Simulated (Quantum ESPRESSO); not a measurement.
# Magnetic state of LaCr2Si2C from several starts, part 3 of 3

A self-consistent run ends on one state, which hangs on the start. Several orders of LaCr2Si2C are started in Quantum ESPRESSO and their energies compared.

Quantum ESPRESSO 7.5; PBE; plane waves with GBRV 1.5 PBE potentials, no spin-orbit coupling.

So far. Step 5 (Run 4 (antiferro q=(0,1/2,1/2) +−+−)): After 42 cycles the residual stands at 3.3e-6.

### 7. Run 6 (antiferro q=(1/2,1/2,0) +−+−)

The cell is doubled to 12 atoms to hold this order.

pw.in

```
&CONTROL
  calculation = 'scf'
  prefix = 'pwscf'
  outdir = './tmp'
  pseudo_dir = './pseudo'
  disk_io = 'nowf'
/
&SYSTEM
  ibrav = 0
  celldm(1) = 8
  nat = 12
  ntyp = 5
  ecutwfc = 40
  ecutrho = 280
  nbnd = 67
  occupations = 'smearing'
  smearing = 'fd'
  degauss = 0.00367493
  nspin = 2
  starting_magnetization(1) = 0
  starting_magnetization(2) = 0.1786
  starting_magnetization(3) = -0.1786
  starting_magnetization(4) = 0
  starting_magnetization(5) = 0
/
&ELECTRONS
  conv_thr = 2.4d-08
  electron_maxstep = 150
  mixing_beta = 0.3
/
ATOMIC_SPECIES
La    138.9055 la_pbe_v1.uspp.F.UPF
Cr1    51.9961 cr_pbe_v1.5.uspp.F.UPF
Cr2    51.9961 cr_pbe_v1.5.uspp.F.UPF
Si     28.0850 si_pbe_v1.uspp.F.UPF
C      12.0110 c_pbe_v1.2.uspp.F.UPF
CELL_PARAMETERS alat
   1.9194893110886    0.0000000000000    0.0000000000000
   0.9597446555443    0.9597446555443    0.0000000000000
   0.0000000000000    0.0000000000000    1.2826516070897
ATOMIC_POSITIONS crystal
La      0.0000000000    0.0000000000    0.0000000000
La      0.5000000000    0.0000000000    0.0000000000
Cr1     0.7500000000    0.5000000000    0.5000000000
Cr2     0.2500000000    0.5000000000    0.5000000000
Cr1     0.2500000000    0.0000000000    0.5000000000
Cr2     0.7500000000    0.0000000000    0.5000000000
Si      0.0000000000    0.5000000000    0.7753029900
Si      0.5000000000    0.5000000000    0.7753029900
Si      0.0000000000    0.5000000000    0.2246970100
Si      0.5000000000    0.5000000000    0.2246970100
C       0.0000000000    0.0000000000    0.5000000000
C       0.5000000000    0.0000000000    0.5000000000
K_POINTS automatic
4 8 8 0 0 0
```

Launch:

```sh
$ OMP_NUM_THREADS=1 mpirun -n 4 pw.x -nk 4 -in pw.in > pw.out
```

What it wrote:

```text
     [... lines left out ...]
Program PWSCF v.7.5 starts
     [... lines left out ...]
     number of atoms/cell      =           12
     [... lines left out ...]
     number of electrons       =       102.00
     number of Kohn-Sham states=           67
     kinetic-energy cutoff     =      40.0000  Ry
     charge density cutoff     =     280.0000  Ry
     scf convergence threshold =      2.4E-08
     [... lines left out ...]
      8 Sym. Ops., with inversion, found ( 4 have fractional translation)
     [... lines left out ...]
     number of k points=    65  Fermi-Dirac smearing, width (Ry)=  0.0037
     [... lines left out ...]
     iteration # 22     ecut=    40.00 Ry     beta= 0.30
     [... lines left out ...]
     Magnetic moment per site  (integrated on atomic sphere of radius R)
     atom   1 (R=0.265)  charge=  7.3990  magn=  0.0000
     atom   2 (R=0.265)  charge=  7.3990  magn=  0.0000
     atom   3 (R=0.198)  charge= 11.0886  magn=  0.5619
     atom   4 (R=0.198)  charge= 11.0886  magn= -0.5653
     atom   5 (R=0.198)  charge= 11.0885  magn=  0.5619
     atom   6 (R=0.198)  charge= 11.0885  magn= -0.5653
     atom   7 (R=0.238)  charge=  2.0104  magn=  0.0001
     atom   8 (R=0.238)  charge=  2.0104  magn=  0.0001
     atom   9 (R=0.238)  charge=  2.0104  magn=  0.0001
     atom  10 (R=0.238)  charge=  2.0104  magn=  0.0001
     atom  11 (R=0.198)  charge=  3.0669  magn=  0.0002
     atom  12 (R=0.198)  charge=  3.0669  magn=  0.0002
     [... lines left out ...]
     the Fermi energy is    13.6410 ev
!    total energy              =    -968.84245376 Ry
     estimated scf accuracy    <       0.00000001 Ry
     smearing contrib. (-TS)   =      -0.00594974 Ry
     [... lines left out ...]
     total magnetization       =    -0.01 Bohr mag/cell
     absolute magnetization    =     2.99 Bohr mag/cell
     convergence has been achieved in  22 iterations
```

It took 9.5 min on 4 MPI ranks of Intel Xeon Platinum 8488C (Sapphire Rapids), shared host; peak memory 2.1 GiB; 38 min of CPU time.

This step gave:

| Property | Result |
| --- | --- |
| smearing term TS | 0.08095 eV |
| magnetization | -0.007 μB |
| absolute magnetization | 2.994 μB |
| final state | antiferromagnetic |
| largest moment | 0.5653 μB |

### 8. Run 7 (no spin polarisation)

pw.in

```
&CONTROL
  calculation = 'scf'
  prefix = 'pwscf'
  outdir = './tmp'
  pseudo_dir = './pseudo'
  disk_io = 'nowf'
/
&SYSTEM
  ibrav = 0
  celldm(1) = 8
  nat = 6
  ntyp = 4
  ecutwfc = 40
  ecutrho = 280
  nbnd = 36
  occupations = 'smearing'
  smearing = 'fd'
  degauss = 0.00367493
/
&ELECTRONS
  conv_thr = 1.2d-08
  electron_maxstep = 150
  mixing_beta = 0.3
/
ATOMIC_SPECIES
La    138.9055 la_pbe_v1.uspp.F.UPF
Cr     51.9961 cr_pbe_v1.5.uspp.F.UPF
Si     28.0850 si_pbe_v1.uspp.F.UPF
C      12.0110 c_pbe_v1.2.uspp.F.UPF
CELL_PARAMETERS alat
   0.9597446555443    0.0000000000000    0.0000000000000
   0.0000000000000    0.9597446555443    0.0000000000000
   0.0000000000000    0.0000000000000    1.2826516070897
ATOMIC_POSITIONS crystal
La      0.0000000000    0.0000000000    0.0000000000
Cr      0.0000000000    0.5000000000    0.5000000000
Cr      0.5000000000    0.0000000000    0.5000000000
Si      0.5000000000    0.5000000000    0.7753029900
Si      0.5000000000    0.5000000000    0.2246970100
C       0.0000000000    0.0000000000    0.5000000000
K_POINTS automatic
8 8 8 0 0 0
```

What it wrote:

```text
     [... lines left out ...]
Program PWSCF v.7.5 starts
     [... lines left out ...]
     number of atoms/cell      =            6
     [... lines left out ...]
     number of electrons       =        51.00
     number of Kohn-Sham states=           36
     kinetic-energy cutoff     =      40.0000  Ry
     charge density cutoff     =     280.0000  Ry
     scf convergence threshold =      1.2E-08
     [... lines left out ...]
     16 Sym. Ops., with inversion, found
     [... lines left out ...]
     number of k points=    75  Fermi-Dirac smearing, width (Ry)=  0.0037
     [... lines left out ...]
     iteration # 14     ecut=    40.00 Ry     beta= 0.30
     [... lines left out ...]
     the Fermi energy is    13.6473 ev
!    total energy              =    -484.42013047 Ry
     estimated scf accuracy    <          3.2E-09 Ry
     smearing contrib. (-TS)   =      -0.00303183 Ry
     [... lines left out ...]
     convergence has been achieved in  14 iterations
```

It took 37 s on 4 MPI ranks; peak memory 0.89 GiB.

This step gave:

```yaml
smearing_term_ts: 0.04125 eV
final_state: non-magnetic (no spin polarisation)
```

### 9. The states side by side

An order is kept where moments of 0.15 μB or more survive with the typed signs; meshes match where a doubled cell samples the same k points as the first cell.

Orders:

```csv
start,final state,typed order kept,energy over the lowest (meV a seeded atom),largest site moment (μB),net moment (μB a cell of the first run),mesh matched,CPU time (s)
ferro ++,ferromagnetic,yes,5.175,0.9126,1.898,yes,371.9
antiferro +-,non-magnetic,no,30.03,6.99e-4,0,yes,959.5
"antiferro q=(0,1/2,0) +-+-",antiferromagnetic,yes,27.59,0.6631,0.002764,yes,3027
"antiferro q=(0,0,1/2) +-+-",antiferromagnetic,yes,0,1.011,0,yes,1233
"antiferro q=(1/2,1/2,0) +-+-",antiferromagnetic,yes,22.53,0.5653,0.003675,yes,2289
no spin polarisation,non-magnetic,-,29.99,0,0,yes,146.8
```

### 10. What came out

- lowest state found: antiferromagnetic (from antiferro q=(0,0,1/2) +-+-)
- largest site moment: 1.01 μB
- next state with moments: ferromagnetic, 5.18 meV a seeded atom higher
- state without moments: 30.0 meV a seeded atom higher

In words: At this level spin polarisation gains little. 1 start lost its moments. Only these 6 starts were compared; other wavevectors, canted and longer-period orders were not. 1 further start did not converge.

[Logs and program files are shortened in this print: banners, set-up blocks, solver, clock and traceback lines can be left out without a mark of their own.]

[Logs are printed without paths, hosts, clocks, repeated set-up lines and the standing remarks that a program may print on its own settings, such as how far it seeks lower states.]

[Hosts, paths, dates, database ids (printed as entryN), source tags and the programs' standing remarks are cut or masked in the printed files.]

[Where a cell is said to come from a database of computed structures, the database is the Materials Project.]
